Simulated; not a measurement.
# hypothetical CaCoS3: which magnetic order is lowest, part 2 of 3

Does hypothetical CaCoS3 prefer parallel or opposed moments?

Plane-wave spin-polarised DFT; first run at PBEsol with U = 3.5 eV on Co d; each input names its own settings.

So far. Step 3 (Relaxation): Little changed from the start: no atom moved by 0.005 Å and no cell edge by 0.1 %. The relaxed cell has a = 4.485 Å (conventional setting).

### 4. Order 1, typed as ferro +

Level of this step: PBEsol with U = 3.5 eV on Co d; plane-wave spin-polarised DFT, collinear, default PAW files, self-consistent single point.

The first start has every moment pointing the same way.

The input, input.yaml:

```yaml
crystal:
  lattice:
    - [4.48461127, 0.0, 0.0]
    - [0.0, 4.48461127, 0.0]
    - [0.0, 0.0, 4.48461127]
  atoms:
    - { symbol: Ca, position: [0.0, 0.0, 0.0] }
    - { symbol: Co, position: [0.5, 0.5, 0.5], spin: 3.0 }
    - { symbol: S, position: [0.0, 0.5, 0.5] }
    - { symbol: S, position: [0.5, 0.0, 0.5] }
    - { symbol: S, position: [0.5, 0.5, 0.0] }
magnetization:
  spin_polarized: true
kpoints:
  mp_grid: { grid: [6, 6, 6] }
hamiltonian:
  xc: pbesol
  hubbard: { sites: [{ species: Co, l: d, u_eff: 3.5 }] }
scf:
  occupations: { method: fermi_dirac, width: 0.05 }
checkpoint:
  write: ground.run
  compress: false
  write_wavefunctions: false
  write_every: 100000
```

On the command line:

```console
$ dft run input.yaml --threads 2 --pin off --max-ram 5120MiB --backend cpu --events-out ev --progress --plain --runs-dir out
```

Numbers of over 12 decimals in the logs are rounded to 6 here.

What it wrote:

```text
[...]
Crystal: 5 atoms, lattice volume = 90.193 Å³
Basis set: ecut = 420 eV, 1791 PW (Γ)
Bands: 29, of which v1, the nominal top of the filled ones, is band 23 counted from 1 (22 counted from 0)
Symmetry: 48 space group operations
[...]
k-points: 20 of 216
[...]
Starting moments: Σ|m| = 3 μB on 1 of 5 sites
[...]
SCF iter   1: F=—  HF=-9542.294283 eV  |F-HF|=—  |Δ(HF+E_count)|=         —  Δρ=4.87e-2 (↑3.08e-2 ↓4.87e-2)  dr2=3.47e0  dr2_m=8.73e-1  M=2.265 μB ∫|m|=2.364 μB  β_m=0.30  ethr=3.10e-3  ⟨swp⟩=9.8  Hψ=5980  notcnv=0
[...]
SCF iter  14: F=—  HF=-9542.421034 eV  |F-HF|=—  |Δ(HF+E_count)|=   6.07e-3  Δρ=1.46e-2 (↑9.05e-3 ↓1.46e-2)  dr2=4.27e-1  dr2_m=9.14e-3  M=0.671 μB ∫|m|=1.383 μB  β_m=0.30  ethr=3.77e-4  ⟨swp⟩=1.1  Hψ=1168  notcnv=0  defer=31
[...]
spin-set hold released at iteration 14 (site moments contracting): the magnetisation degrees of freedom join the quasi-Newton model from the next iteration; the mixer history was flushed
SCF iter  15: F=—  HF=-9542.423625 eV  |F-HF|=—  |Δ(HF+E_count)|=   2.59e-3  Δρ=1.35e-2 (↑9.74e-3 ↓1.35e-2)  dr2=2.97e-1  dr2_m=5.55e-3  M=0.836 μB ∫|m|=1.479 μB  β_m=0.24  ethr=3.77e-4  ⟨swp⟩=2.5  Hψ=1857  notcnv=0  defer=31
[...]
SCF iter  25: F=-9542.425876 eV  HF=-9542.425876 eV  |F-HF|=9.03e-9  |Δ(HF+E_count)|=   5.73e-9  Δρ=2.06e-6 (↑2.06e-6 ↓2.04e-6)  dr2=1.10e-8  dr2_m=2.25e-10  M=0.489 μB ∫|m|=1.322 μB  ethr=8.97e-12  ⟨swp⟩=1.0  Hψ=3030  notcnv=0
SCF 1 converged in 25 iterations: F = -9542.425876 eV  dr2 = 1.10e-8
[...]
Symmetry: 16 space group operations
k-points: 40 of 216
[...]
SCF iter   1: F=—  HF=-9541.873357 eV  |F-HF|=—  |Δ(HF+E_count)|=         —  Δρ=3.95e-2 (↑3.95e-2 ↓4.12e-3)  dr2=8.42e-1  dr2_m=3.68e-1  M=0.178 μB ∫|m|=0.947 μB  ethr=2.22e-6  ⟨swp⟩=1.0  Hψ=19264  notcnv=0
[...]
SCF iter   7: F=-9542.425876 eV  HF=-9542.425876 eV  |F-HF|=2.13e-10  |Δ(HF+E_count)|=  5.46e-12  Δρ=4.59e-7 (↑4.59e-7 ↓4.52e-7)  dr2=4.01e-10  dr2_m=1.21e-10  M=0.489 μB ∫|m|=1.322 μB  ethr=1.00e-12  ⟨swp⟩=1.0  Hψ=7795  notcnv=0
SCF 2 converged in 7 iterations: F = -9542.425876 eV  dr2 = 4.01e-10
SCF iter   1: F=—  HF=-9541.885587 eV  |F-HF|=—  |Δ(HF+E_count)|=         —  Δρ=3.54e-2 (↑3.54e-2 ↓2.72e-3)  dr2=6.54e-1  dr2_m=2.84e-1  M=0.288 μB ∫|m|=0.953 μB  ethr=2.22e-6  ⟨swp⟩=1.0  Hψ=19288  notcnv=0
[...]
SCF iter   6: F=-9542.425876 eV  HF=-9542.425876 eV  |F-HF|=4.00e-11  |Δ(HF+E_count)|=  4.55e-11  Δρ=1.04e-6 (↑8.75e-7 ↓1.04e-6)  dr2=4.09e-10  dr2_m=6.70e-10  M=0.489 μB ∫|m|=1.322 μB  ethr=1.00e-12  ⟨swp⟩=1.1  Hψ=8477  notcnv=0
SCF 3 converged in 6 iterations: F = -9542.425876 eV  dr2 = 4.09e-10
an SCF from another whole filling of 1 corrected shell (1 electron), with 32 of the crystal's symmetry operations given up (40 k-points in place of 20), reached no lower state that the run goes on to. This is no proof of a minimum. Whole fillings of corrected shells: 2 of 2 tried, 0 with no close
Symmetry: 12 space group operations
k-points: 32 of 216
[...]
SCF iter   6: F=-9542.455404 eV  HF=-9542.455404 eV  |F-HF|=7.79e-9  |Δ(HF+E_count)|=   3.73e-8  Δρ=1.52e-6 (↑1.40e-6 ↓1.52e-6)  dr2=9.93e-9  dr2_m=2.49e-10  M=1.771 μB ∫|m|=2.152 μB  ethr=2.22e-10  ⟨swp⟩=1.0  Hψ=4872  notcnv=0
this SCF's setup event announced max_iter 8: a cap that the engine derives, which gives way to 175 iterations because this look along open shells stands lower than the state that it set out from. From here on the SCF can send more iterations than it announced.
SCF iter   7: F=-9542.455404 eV  HF=-9542.455404 eV  |F-HF|=7.79e-9  |Δ(HF+E_count)|=  2.36e-11  Δρ=1.52e-6 (↑1.40e-6 ↓1.52e-6)  dr2=9.95e-9  dr2_m=2.52e-10  M=1.771 μB ∫|m|=2.152 μB  ethr=2.21e-11  ⟨swp⟩=1.0  Hψ=5568  notcnv=0
SCF 4 converged in 7 iterations: F = -9542.455404 eV  dr2 = 9.95e-9
[...]
SCF iter   2: F=-9542.455404 eV  HF=-9542.455404 eV  |F-HF|=4.75e-9  |Δ(HF+E_count)|=   1.89e-9  Δρ=1.14e-6 (↑1.14e-6 ↓1.09e-6)  dr2=5.91e-9  dr2_m=9.20e-11  M=1.771 μB ∫|m|=2.152 μB  ethr=2.21e-11  ⟨swp⟩=5.2  Hψ=3049  notcnv=0
SCF 5 converged in 2 iterations: F = -9542.455404 eV  dr2 = 5.91e-9
Symmetry: 4 space group operations
k-points: 68 of 216
[...]
SCF iter   5: F=-9542.455404 eV  HF=-9542.455404 eV  |F-HF|=2.07e-9  |Δ(HF+E_count)|=   2.35e-9  Δρ=1.15e-6 (↑6.78e-7 ↓1.15e-6)  dr2=2.18e-9  dr2_m=5.16e-11  M=1.771 μB ∫|m|=2.152 μB  ethr=1.08e-10  ⟨swp⟩=1.0  Hψ=8432  notcnv=0
an SCF along what the orbitals of the run's state read of its open shells (or to have them read: on a GPU, or by another smearing), with 44 of the crystal's symmetry operations given up (68 k-points in place of 20), reached no lower state that the run goes on to. This is no proof of a minimum
[...]
SCF iter   3: F=—  HF=-9542.433259 eV  |F-HF|=—  |Δ(HF+E_count)|=    1.83e0  Δρ=1.03e-2 (↑3.51e-3 ↓1.03e-2)  dr2=1.09e-1  dr2_m=1.15e-2  M=0.538 μB ∫|m|=1.306 μB  ethr=5.03e-6  ⟨swp⟩=1.0  Hψ=7938  notcnv=0
an SCF towards the filling of the open d shells in which the orbitals that avoid the neighbouring atoms hold both spins ahead of the others, with 36 of the crystal's symmetry operations given up (32 k-points in place of 20), reached no lower state that the run goes on to. This is no proof of a minimum
Symmetry: 1 space group operations
k-points: 112 of 216 (time reversal used)
SCF iter   1: F=—  HF=-9542.339875 eV  |F-HF|=—  |Δ(HF+E_count)|=         —  Δρ=4.40e-2 (↑3.26e-2 ↓4.40e-2)  dr2=3.24e0  dr2_m=8.11e-1  M=2.346 μB ∫|m|=2.465 μB  β_m=0.30  ethr=3.10e-3  ⟨swp⟩=10.2  Hψ=33880  notcnv=0
[...]
SCF iter  51: F=-9542.429101 eV  HF=-9542.429101 eV  |F-HF|=3.28e-9  |Δ(HF+E_count)|=   7.75e-8  Δρ=3.73e-6 (↑1.08e-6 ↓3.73e-6)  dr2=1.11e-8  dr2_m=2.13e-9  M=1.232 μB ∫|m|=1.830 μB  ethr=1.46e-10  ⟨swp⟩=1.0  Hψ=21593  notcnv=0
SCF 6 converged in 51 iterations: F = -9542.429101 eV  dr2 = 1.11e-8
an SCF from ferromagnetic starting moments (0.00, 3.00, 0.00, 0.00, 0.00 Bohr magnetons, atom by atom) closed no lower than the state that the run had reached (+26.30 meV in free energy), which stands; the SCF set out from the atoms and, under a Hubbard term, can stand on another filling of the shells than the run's state, so that by this SCF it is not known whether that order lies lower
SCF converged after 2 iterations
Magnetization: 1.7706 μB (23.3853 up, 21.6147 down)
Absolute magnetization: 2.1495 μB (∫|ρ↑−ρ↓|, with the PAW one-centre terms)
[...]
Per-site moments (μB) at R_I (Å): [(0.0068621, 1.308078), (1.775310, 0.924951), (-0.024596, 0.924951), (-0.024596, 0.924951), (-0.024596, 0.924951)]
Free energy (F): -9542.455404 eV
[...]
Internal energy: -9542.430296 eV  (E = F + TS)
E sigma→0 (E₀):  -9542.442850 eV
Entropy (-TS):   -0.025108 eV (-5.022 meV/atom)
Fermi energy:    8.782208 eV
[...]
--- Band table (eV; the first three rows and the last of 64) ---
  k-point 0 ↑: bands = [... 19 lower, 7.6161, 7.6161, 7.6656, 8.6281, 8.6568, 8.6568, 10.5102, 11.6309, ... 2 higher]
  k-point 1 ↑: bands = [... 19 lower, 7.2710, 7.5470, 7.6209, 8.3230, 8.5172, 8.5452, 11.0299, 11.9125, ... 2 higher]
  k-point 2 ↑: bands = [... 19 lower, 6.7075, 7.4637, 7.6326, 7.9825, 8.2613, 8.2886, 12.3320, 12.4910, ... 2 higher]
  k-point 31 ↓: bands = [... 19 lower, 9.4793, 9.4804, 9.4804, 9.8766, 11.4122, 12.9136, 12.9260, 12.9260, ... 2 higher]
Occupation matrices written to <dir>
```

It took 4.3 min on 2 threads of Arm Neoverse V2, shared host; peak memory 1.1 GiB; 8.5 min of CPU time.

Site moment by atom:

```tsv
atom	site moment (μB)
Ca1	0.01
Co2	1.78
S3	-0.02
S4	-0.02
S5	-0.02
```

The run ends ferromagnetic, with moments up to 1.78 μB.

### 5. Start 2: antiferro q=(0,0,1/2) +−

Wavevectors q are in fractions of the reciprocal vectors of the first cell as typed.

Now an order with opposed moments, at the same cutoff and smearing.

To compare like with like, the orbital state of the lowest run so far is carried over.

The cell is doubled to 10 atoms to hold this order.

The input, input.yaml:

```yaml
crystal:
  lattice:
    - [4.48461127, 0.0, 0.0]
    - [0.0, 4.48461127, 0.0]
    - [0.0, 0.0, 8.96922254]
  atoms:
    - { symbol: Ca, position: [0.0, 0.0, 0.0] }
    - { symbol: Ca, position: [0.0, 0.0, 0.5] }
    - { symbol: Co, position: [0.5, 0.5, 0.25], spin: 3.0 }
    - { symbol: Co, position: [0.5, 0.5, 0.75], spin: -3.0 }
    - { symbol: S, position: [0.0, 0.5, 0.25] }
    - { symbol: S, position: [0.0, 0.5, 0.75] }
    - { symbol: S, position: [0.5, 0.0, 0.25] }
    - { symbol: S, position: [0.5, 0.0, 0.75] }
    - { symbol: S, position: [0.5, 0.5, 0.0] }
    - { symbol: S, position: [0.5, 0.5, 0.5] }
magnetization:
  spin_polarized: true
kpoints:
  mp_grid: { grid: [6, 6, 3] }
hamiltonian:
  xc: pbesol
  hubbard:
    occupation_matrices:
      a1_more:
        matrix:
          - [0.8677, -0.0003, 0.0003, 0.0, 0.0005]
          - [-0.0003, 0.99, -0.0016, -0.0004, 0.0016]
          - [0.0003, -0.0016, 0.99, -0.0004, -0.0016]
          - [0.0, -0.0004, -0.0004, 0.8677, 0.0]
          - [0.0005, 0.0016, -0.0016, 0.0, 0.99]
      a1_less:
        matrix:
          - [0.4003, -0.0441, 0.0441, 0.0, 0.0881]
          - [-0.0441, 0.7028, 0.2537, -0.0763, -0.2537]
          - [0.0441, 0.2537, 0.7028, -0.0763, 0.2537]
          - [0.0, -0.0763, -0.0763, 0.4003, 0.0]
          - [0.0881, -0.2537, 0.2537, 0.0, 0.7028]
    sites:
      - { site: 2, l: d, u_eff: 3.5, starting_ns: [{ spin: up, occupation_matrix: a1_more }, { spin: down, occupation_matrix: a1_less }] }
      - { site: 3, l: d, u_eff: 3.5, starting_ns: [{ spin: up, occupation_matrix: a1_less }, { spin: down, occupation_matrix: a1_more }] }
scf:
  occupations: { method: fermi_dirac, width: 0.05 }
  lower_state_search: "off"
checkpoint:
  write: ground.run
  compress: false
  write_wavefunctions: false
  write_every: 100000
```

What it wrote:

```text
Warning: crystal.symmetry: narrowed to the stabiliser of the occupation matrices — unitary ops 16 → 4, anti-unitary 16 → 4; lowered by the specified shells (site 2, l: d), (site 3, l: d); largest admitted image defect 8.9e-16, smallest excluded 5.1e-1 — at a splitting's scale: the group the occupation matrices' own texture admits
[...]
Crystal: 10 atoms, lattice volume = 180.387 Å³
Basis set: ecut = 420 eV, 3541 PW (Γ)
Bands: 58, of which v1, the nominal top of the filled ones, is band 45 counted from 1 (44 counted from 0)
Symmetry: 4 space group operations
k-points: 34 of 108
[...]
Starting moments: Σ|m| = 6 μB on 2 of 10 sites
[...]
SCF iter   1: F=—  HF=-19086.259082 eV  |F-HF|=—  |Δ(HF+E_count)|=         —  Δρ=5.86e-2 (↑5.86e-2 ↓5.86e-2)  dr2=8.83e0  dr2_m=3.77e0  M=0.000 μB ∫|m|=3.945 μB  β_m=0.30  ethr=3.10e-3  ⟨swp⟩=10.2  Hψ=8982  notcnv=0  defer=6
[...]
SCF iter  21: F=-19084.895398 eV  HF=-19084.895398 eV  |F-HF|=1.99e-8  |Δ(HF+E_count)|=   8.25e-7  Δρ=3.19e-6 (↑3.19e-6 ↓3.19e-6)  dr2=4.33e-8  dr2_m=6.22e-9  M=0.000 μB ∫|m|=3.983 μB  ethr=1.11e-10  ⟨swp⟩=9.2  Hψ=7820  notcnv=0
SCF 1 converged in 21 iterations: F = -19084.895398 eV  dr2 = 4.33e-8
[...]
SCF converged after 21 iterations
Magnetization: 0.0000 μB (45.0000 up, 45.0000 down)
Absolute magnetization: 3.9804 μB (∫|ρ↑−ρ↓|, with the PAW one-centre terms)
[...]
Per-site moments (μB) at R_I (Å): [(1.6146982727639738e-17, 1.308078), (-1.4839771804299437e-17, 1.308078), (1.641998, 0.924951), (-1.641998, 0.924951), (-0.031114, 0.924951), (0.031114, 0.924951), (-0.031114, 0.924951), (0.031114, 0.924951), (-7.919384324887685e-17, 0.924951), (-2.988339311618199e-18, 0.924951)]
Free energy (F): -19084.895398 eV
[...]
Internal energy: -19084.849640 eV  (E = F + TS)
E sigma→0 (E₀):  -19084.872519 eV
Entropy (-TS):   -0.045758 eV (-4.576 meV/atom)
Fermi energy:    8.786417 eV
[...]
--- Specified on-site occupations, and those of the state reported ---
  electrons in the specified blocks: 15.2288 specified, 15.2990 found
  site 3 (l=d) ↑: largest change of an orbital's occupation 0.1310; electrons 2.9090 specified, 2.9873 found; spectral distance 0.1313
  site 2 (l=d) ↓: largest change of an orbital's occupation 0.1310; electrons 2.9090 specified, 2.9873 found; spectral distance 0.1313
[...]
Occupation matrices written to <dir>
```

Run time: 22 s. Hardware: 2 threads; peak memory 0.85 GiB; 43 s of CPU time.

Site moment by atom:

```tsv
atom	site moment (μB)
Ca1	0.00
Ca2	0.00
Co3	1.64
Co4	-1.64
S5	-0.03
S6	0.03
S7	-0.03
S8	0.03
S9	0.00
S10	0.00
```

The run ends antiferromagnetic, with moments up to 1.64 μB, 1.54 meV an atom above the first run in free energy.

### 6. Start 3: antiferro q=(1/2,1/2,1/2) +−

A self-consistent run from these starting moments shows which magnetic state they lead to.

The shells start from the occupation matrices of the lowest run so far, in the hope that the orders share one orbital state.

The cell is doubled to 10 atoms to hold this order.

This run holds the same structure in another cell (a 4.485 → 8.969 Å, b 4.485 → 6.342 Å, c 8.969 → 6.342 Å, α 90.0 → 60.0°, β 90.0 → 45.0°, γ 90.0 → 45.0°).

input.yaml, the sections that differ from step 5:

```yaml
crystal:
  lattice:
    - [8.96922254, 0.0, 0.0]
    - [4.48461127, 4.48461127, 0.0]
    - [4.48461127, 0.0, 4.48461127]
  atoms:
    - { symbol: Ca, position: [0.0, 0.0, 0.0] }
    - { symbol: Ca, position: [0.5, 0.0, 0.0] }
    - { symbol: Co, position: [0.75, 0.5, 0.5], spin: 3.0 }
    - { symbol: Co, position: [0.25, 0.5, 0.5], spin: -3.0 }
    - { symbol: S, position: [0.5, 0.5, 0.5] }
    - { symbol: S, position: [0.0, 0.5, 0.5] }
    - { symbol: S, position: [0.0, 0.0, 0.5] }
    - { symbol: S, position: [0.5, 0.0, 0.5] }
    - { symbol: S, position: [0.0, 0.5, 0.0] }
    - { symbol: S, position: [0.5, 0.5, 0.0] }
kpoints:
  mp_grid: { grid: [3, 6, 6] }
# magnetization, hamiltonian, scf, checkpoint: as in step 5
```

What it wrote:

```text
[...]
Crystal: 10 atoms, lattice volume = 180.387 Å³
Basis set: ecut = 420 eV, 3527 PW (Γ)
Bands: 58, of which v1, the nominal top of the filled ones, is band 45 counted from 1 (44 counted from 0)
Symmetry: 4 space group operations
k-points: 34 of 108
[...]
Starting moments: Σ|m| = 6 μB on 2 of 10 sites
[...]
Free energy (F): -19084.849922 eV
[...]
Internal energy: -19084.811045 eV  (E = F + TS)
E sigma→0 (E₀):  -19084.830484 eV
Entropy (-TS):   -0.038877 eV (-3.888 meV/atom)
Fermi energy:    8.659263 eV
[...]
--- Specified on-site occupations, and those of the state reported ---
  electrons in the specified blocks: 15.2288 specified, 15.4179 found
[...]
Occupation matrices written to <dir>
[key lines of the parts left out:]
SCF converged after 17 iterations
Magnetization: 0.0000 μB (45.0000 up, 45.0000 down)
```

Wall time 17 s (2 threads); peak memory 0.89 GiB; 34 s of CPU time.

Site moment by atom:

```tsv
atom	site moment (μB)
Ca1	0.00
Ca2	0.00
Co3	1.49
Co4	-1.49
S5	0.00
S6	0.00
S7	0.00
S8	0.00
S9	0.00
S10	0.00
```

The run ends antiferromagnetic, with moments up to 1.49 μB, 6.09 meV an atom above the first run in free energy.

### 7. Start 4: antiferro q=(0,1/2,1/2) +−

The density is converged from the given moments; the state reached depends on that start.

The shells start from the occupation matrices of the lowest run so far, in the hope that the orders share one orbital state.

This order needs a doubled cell of 10 atoms.

This run holds the same structure in another cell (a 8.969 → 4.485 Å, b 6.342 → 8.969 Å, α 60.0 → 45.0°, β 45.0 → 90.0°, γ 45.0 → 90.0°).

input.yaml, the sections that differ from step 6:

```yaml
crystal:
  lattice:
    - [4.48461127, 0.0, 0.0]
    - [0.0, 8.96922254, 0.0]
    - [0.0, 4.48461127, 4.48461127]
  atoms:
    - { symbol: Ca, position: [0.0, 0.0, 0.0] }
    - { symbol: Ca, position: [0.0, 0.5, 0.0] }
    - { symbol: Co, position: [0.5, 0.0, 0.5], spin: 3.0 }
    - { symbol: Co, position: [0.5, 0.5, 0.5], spin: -3.0 }
    - { symbol: S, position: [0.0, 0.0, 0.5] }
    - { symbol: S, position: [0.0, 0.5, 0.5] }
    - { symbol: S, position: [0.5, 0.75, 0.5] }
    - { symbol: S, position: [0.5, 0.25, 0.5] }
    - { symbol: S, position: [0.5, 0.25, 0.0] }
    - { symbol: S, position: [0.5, 0.75, 0.0] }
kpoints:
  mp_grid: { grid: [6, 3, 6] }
# magnetization, hamiltonian, scf, checkpoint: as in step 6
```

What it wrote:

```text
[...]
Crystal: 10 atoms, lattice volume = 180.387 Å³
Basis set: ecut = 420 eV, 3531 PW (Γ)
Bands: 58, of which v1, the nominal top of the filled ones, is band 45 counted from 1 (44 counted from 0)
Symmetry: 2 space group operations
k-points: 56 of 108
[...]
Starting moments: Σ|m| = 6 μB on 2 of 10 sites
[...]
k-point 0 ↑: bands = [... 41 lower, 7.8682, 7.8682, 8.5907, 8.5907, 8.6783, 9.1810, 9.5151, 9.5256, ... 9 higher]
  k-point 1 ↑: bands = [... 41 lower, 7.9112, 7.9499, 8.3763, 8.3982, 8.6020, 8.7378, 9.6189, 9.7898, ... 9 higher]
  k-point 2 ↑: bands = [... 41 lower, 7.8149, 8.0060, 8.0667, 8.2098, 8.2588, 8.3975, 9.6519, 9.8299, ... 9 higher]
  k-point 55 ↓: bands = [... 41 lower, 8.1365, 8.1924, 8.7977, 8.9183, 8.9559, 9.2568, 10.0238, 11.0927, ... 9 higher]
Occupation matrices written to <dir>
[key lines of the parts left out:]
SCF converged after 50 iterations
Magnetization: 0.0000 μB (45.0000 up, 45.0000 down)
Free energy (F): -19084.926554 eV
Fermi energy:    8.733394 eV
```

Elapsed: 4.2 min, on 2 threads; peak memory 1.9 GiB.

The program warns that the typed orbital occupations were not kept in this run.

The run ends antiferromagnetic, with moments up to 1.52 μB, 1.57 meV an atom below the first run in free energy.

### 8. Run 5 (ferro +)

The same order again, its shells started from the orbital state of the lowest run.

The input, input.yaml:

```yaml
crystal:
  lattice:
    - [4.48461127, 0.0, 0.0]
    - [0.0, 4.48461127, 0.0]
    - [0.0, 0.0, 4.48461127]
  atoms:
    - { symbol: Ca, position: [0.0, 0.0, 0.0] }
    - { symbol: Co, position: [0.5, 0.5, 0.5], spin: 3.0 }
    - { symbol: S, position: [0.0, 0.5, 0.5] }
    - { symbol: S, position: [0.5, 0.0, 0.5] }
    - { symbol: S, position: [0.5, 0.5, 0.0] }
magnetization:
  spin_polarized: true
kpoints:
  mp_grid: { grid: [6, 6, 6] }
hamiltonian:
  xc: pbesol
  hubbard:
    occupation_matrices:
      a1_more:
        matrix:
          - [0.8383, 0.0, 0.0, 0.0173, 0.0]
          - [0.0, 0.9865, 0.0, 0.0, 0.0]
          - [0.0, 0.0, 0.9909, 0.0, 0.0]
          - [0.0173, 0.0, 0.0, 0.8183, 0.0]
          - [0.0, 0.0, 0.0, 0.0, 0.9865]
      a1_less:
        matrix:
          - [0.5509, 0.0, 0.0, 0.1122, 0.0002]
          - [0.0, 0.976, 0.001, -0.0003, 0.0]
          - [0.0, 0.001, 0.1372, 0.0, 0.001]
          - [0.1122, -0.0003, 0.0, 0.4213, -0.0001]
          - [0.0002, 0.0, 0.001, -0.0001, 0.976]
    sites:
      - { site: 1, l: d, u_eff: 3.5, starting_ns: [{ spin: up, occupation_matrix: a1_more }, { spin: down, occupation_matrix: a1_less }] }
scf:
  occupations: { method: fermi_dirac, width: 0.05 }
  lower_state_search: "off"
checkpoint:
  write: ground.run
  compress: false
  write_wavefunctions: false
  write_every: 100000
```

What it wrote:

```text
[...]
Crystal: 5 atoms, lattice volume = 90.193 Å³
Basis set: ecut = 420 eV, 1791 PW (Γ)
Bands: 29, of which v1, the nominal top of the filled ones, is band 23 counted from 1 (22 counted from 0)
Symmetry: 2 space group operations
k-points: 112 of 216
[...]
Starting moments: Σ|m| = 3 μB on 1 of 5 sites
[...]
k-point 0 ↑: bands = [... 19 lower, 7.6165, 7.6165, 7.6330, 8.6134, 8.6134, 8.7465, 10.5612, 11.5851, ... 2 higher]
  k-point 1 ↑: bands = [... 19 lower, 7.2627, 7.5324, 7.6433, 8.3892, 8.5025, 8.6440, 11.0760, 11.9147, ... 2 higher]
  k-point 2 ↑: bands = [... 19 lower, 6.7101, 7.4126, 7.7398, 8.2717, 8.2959, 8.3933, 12.3258, 12.4661, ... 2 higher]
  k-point 111 ↓: bands = [... 19 lower, 9.3852, 9.4188, 9.4188, 10.3308, 11.3773, 12.3656, 12.8854, 12.8854, ... 2 higher]
Occupation matrices written to <dir>
[key lines of the parts left out:]
SCF converged after 46 iterations
Magnetization: 1.2318 μB (23.1159 up, 21.8841 down)
Free energy (F): -9542.429101 eV
Fermi energy:    8.704937 eV
```

It took 2.8 min on 2 threads; peak memory 1.5 GiB.

The run ends ferromagnetic, with moments up to 1.40 μB, 5.26 meV an atom above the first run in free energy.

It lies 5.26 meV an atom above the earlier run of this order.

For the largest site moment, step 4 gave 1.78 μB; this run, with lower state search off and start orbitals matrices of the lowest run, gives 1.40 μB (-21 %).

(Part 2 of 3 ends here.)

[Logs and program files are shortened in this print: banners, set-up blocks, solver, clock and traceback lines can be left out without a mark of their own.]

[Logs are printed without paths, hosts, clocks, repeated set-up lines and the standing remarks that a program may print on its own settings, such as how far it seeks lower states.]

[Hosts, paths, dates, database ids (printed as entryN), source tags and the programs' standing remarks are cut or masked in the printed files.]

[Where a cell is said to come from a database of computed structures, the database is the Materials Project.]
